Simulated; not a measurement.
# LaAg (Pm-3m): a soft mode frozen in, part 3 of 3

Which phase does LaAg (Pm-3m) fall into along its unstable mode, and how much energy does it gain?

DFT PBEsol, scalar-relativistic, plane waves, PAW; PAW set soft_1.

So far. Step 5 (Energy along the mode, all amplitudes (two of the runs …): The lowest of the steps tried is at 0.22 Å, 2.49 meV/atom below the parent; the bottom of the well need not coincide with a step. Step 7 (The new phase in its own primitive cell): The largest force component left is 0.39 meV/Å and the pressure is 0.002 GPa, within the tolerances set. The cell now holds 25.51 Å³/atom. The relaxed cell has a, b, c = 4.938, 3.759, 5.496 Å (conventional setting).

## (8) Modes of the new phase, k-mesh 8×12×8

A relaxed structure may still be a saddle point, so its zone-centre modes are computed. No field response is asked, since the mesh shows no gap.

Contents of input.yaml:

```yaml
crystal:
  lattice:
    - [4.9382464522, 0.0, 0.0]
    - [0.0, 3.7591453251, 0.0]
    - [0.0, 0.0, 5.4959719753]
  atoms:
    - { symbol: La, position: [0.25, 0.5, 0.7958858793] }
    - { symbol: La, position: [0.75, 0.5, 0.2041141207] }
    - { symbol: Ag, position: [0.25, 0.0, 0.3277233989] }
    - { symbol: Ag, position: [0.75, 0.0, 0.6722766011] }
kpoints:
  mp_grid: { grid: [8, 12, 8] }
hamiltonian:
  xc: pbesol
  pseudopotentials: { kind: paw, paw: { folder: soft_1 }, xc_functional: pbe }
scf:
  occupations: { method: methfessel_paxton, width: 0.2 }
output:
  eigenvalues: true
phonons:
  method: dfpt
```

The run is started by

```console
$ dft run input.yaml --threads 4 --pin off --max-ram 10240MiB --backend cpu --events-out ev --progress --plain --runs-dir out
```

Numbers of over 12 decimals in the logs are rounded to 6 here.

The program printed:

```text
zone centre: on kpoints.mp_grid the ground state, and the responses unless they are solved on pairs of k-points, stand on 175 of the mesh's 768 k-points, reduced under 4 symmetry operations, with k and −k counted as one. Each operation leaves every solved displacement unchanged or reverses it
[...]
Crystal: 4 atoms, lattice volume = 102.025 Å³
Basis set: ecut = 420 eV, 1995 PW (Γ), exchange–correlation on 72×54×80 points (8 copies of the dense FFT grid, shifted against one another)
Bands: 36, of which v1, the nominal top of the filled ones, is band 30 counted from 1 (29 counted from 0)
Symmetry: 8 space group operations
k-points: 175 of 768 (irreducible under 4 space group operations, time reversal used)
[...]
SCF iter   1: F=—  HF=-27380.779770 eV  |F-HF|=—  |Δ(HF+E_count)|=         —  Δρ=2.84e-1  dr2=1.51e2  ethr=3.10e-3  ⟨swp⟩=5.8  Hψ=76911  notcnv=0
[...]
SCF iter  14: F=-27368.508147 eV  HF=-27368.508147 eV  |F-HF|=7.28e-12  |Δ(HF+E_count)|=  2.18e-11  S|Δr|=    0.00e0  Δρ=4.42e-8  dr2=2.88e-12  ethr=1.00e-12  ⟨swp⟩=13.3  Hψ=45021  notcnv=0
SCF 1 converged in 14 iterations: F = -27368.508147 eV  dr2 = 2.88e-12
[...]
DFPT response loops at Γ: preconditioner auto → Kerker (q_TF=auto, 2.497 Å⁻¹) (partly filled bands, converged f_vac=0.000); β = 1.00, the filter's whole step (`scf.mixing.beta` (0.50) is not read by the response loops under this deck's `scf.mixing.preconditioner`; to damp them name `kerker` or `kerker_dos`, under which they read `scf.mixing.beta`, and type it under 1.00, their step now; both keys bind the ground state too); Broyden in place of MSR1
SCF converged after 14 iterations
[...]
Free energy (F): -27368.508147 eV
[...]
Internal energy: -27368.510010 eV  (E = F + TS)
E sigma→0 (E₀):  -27368.508613 eV
Entropy (-TS):   0.001864 eV (0.466 meV/atom)
Fermi energy:    13.833898 eV
[...]
--- Band table (eV; the first three rows and the last of 175) ---
  k-point 0: bands = [... 26 lower, 9.6164, 11.3232, 13.5761, 13.7751, 14.8744, 14.9269, 15.1525, 15.4916, ... 20 higher]
  k-point 1: bands = [... 26 lower, 9.5984, 11.3120, 13.6547, 13.7013, 14.5020, 15.1588, 15.1766, 15.4969, ... 20 higher]
  k-point 2: bands = [... 26 lower, 9.5525, 11.2416, 13.4371, 13.8856, 14.2400, 15.0213, 15.2249, 15.4600, ... 20 higher]
  k-point 174: bands = [... 26 lower, 11.0723, 11.0723, 13.9785, 13.9785, 14.7037, 14.7037, 15.3690, 15.3690, ... 20 higher]
--- Phonons (Γ-DFPT): 6 representative perturbations + reference, on 175 of 768 k-points (Σ response iterations 19) ---
  k mesh reduced under 4 symmetry operations, with k and −k counted as one. Each operation leaves every solved displacement unchanged or reverses it
  ASR residual: 1.179e-4 → 0.000e0 eV/Å²; symmetrization residual: 8.186e-6 eV/Å²
  ASR residual per site (eV/Å²): 1.18e-4 1.18e-4 1.17e-4 1.17e-4
  Γ frequencies (cm⁻¹): 0.00 0.00 0.00 44.87 55.70 75.97 89.90 102.84 105.15 109.83 112.60 116.79
  non-analytic LO–TO correction: not included (Born effective charges unavailable; polar crystals: no LO–TO splitting at Γ)
```

Elapsed: 2.1 min, on 4 threads of Arm Neoverse V2, shared host; peak memory 2.5 GiB; 7.9 min of CPU time.

This step gave:

```
sum-rule residual before enforcement                    : 1.18e-4 eV/Å²
point group                                             : mmm
highest optical mode at the zone centre (no LO-TO term) : 116.8 cm⁻¹
lowest optical zone-centre mode                         : 44.87 cm⁻¹
```

Patterns of degenerate modes are one choice out of their space. Modes at Γ, with each element's share of the kinetic energy:

| mode | frequency (cm⁻¹) | symmetry | La % | Ag % |
| --- | --- | --- | --- | --- |
| 1 | 0.0 | acoustic | 56 | 44 |
| 2 | 0.0 | acoustic | 56 | 44 |
| 3 | 0.0 | acoustic | 56 | 44 |
| 4 | 44.9 | B2g | 53 | 47 |
| 5 | 55.7 | B3g | 87 | 13 |
| 6 | 76.0 | Ag | 44 | 56 |
| 7 | 89.9 | B3g | 13 | 87 |
| 8 | 102.8 | Ag | 56 | 44 |
| 9 | 105.2 | B1u | 44 | 56 |
| 10 | 109.8 | B2u | 44 | 56 |
| 11 | 112.6 | B3u | 44 | 56 |
| 12 | 116.8 | B2g | 47 | 53 |

Displacements in mode 4 (44.9 cm⁻¹), the largest set to 1:
```
La1 -0.94  0.00  0.00
La2  0.94  0.00  0.00
Ag3  1.00  0.00  0.00
Ag4 -1.00  0.00  0.00
```

Displacements in mode 11 (112.6 cm⁻¹), the largest set to 1:
```
La1 -0.78  0.00  0.00
La2 -0.78  0.00  0.00
Ag3  1.00  0.00  0.00
Ag4  1.00  0.00  0.00
```

Before it was imposed, the acoustic sum rule was missed by 1.2e-4 eV/Å². Small misses are needed for a sound result but don't prove that mesh and cutoff are converged. The lowest optical mode is real, 44.9 cm⁻¹.

## (9) Outcome

```yaml
unstable_mode_of_the_parent: q = (0, -0.5, -0.5), 23i cm⁻¹
depth_at_the_lowest_point_sampled: 2.49 meV/atom
largest_atomic_shift_at_that_point: 0.22 Å
space_group_reached_within_0p01_a: Pmma
energy_gained_over_the_parent_first_relaxation_on_the_mesh_of_the_frozen_mode: 15.2 meV/atom
volume_per_atom_phase_reached: 25.5 Å³
lowest_optical_zone_centre_mode_phase_reached: 44.9 cm⁻¹
highest_optical_mode_at_the_zone_centre_no_lo_to_term_phase_reached: 117 cm⁻¹
```

**Reading.** Along this mode the structure falls into Pmma, 15.2 meV/atom below the parent. At the parent's cell the well is 2.491 meV/atom deep on the steps tried, with its lowest point at a shift of 0.22 Å. Relaxing atoms and cell changes the gain by +12.74 meV/atom against the lowest step (energies at zero smearing). Most of the total comes from this relaxation. The new phase has no imaginary mode at the zone centre of its cell; other wavevectors were not checked. Of the 3 patterns followed to their end from this parent, this one reaches the lowest energy. Each path keeps the symmetry of its pattern, so a lower phase may lie along a pattern not tried. With no gap, or one that is small against the smearing, the frequencies hang on the k mesh and the smearing, most of all near Kohn anomalies. Spin-orbit coupling is left out, which can matter for the heavy elements here. The PAW files were made for PBE and serve the other functionals too. A phonon run warned that its eigensolver left some bands unconverged in a pass.

[Logs are printed without paths, hosts, clocks, repeated set-up lines and the standing remarks that a program may print on its own settings, such as how far it seeks lower states.]

[Hosts, paths, dates, database ids (printed as entryN), source tags and the programs' standing remarks are cut or masked in the printed files.]
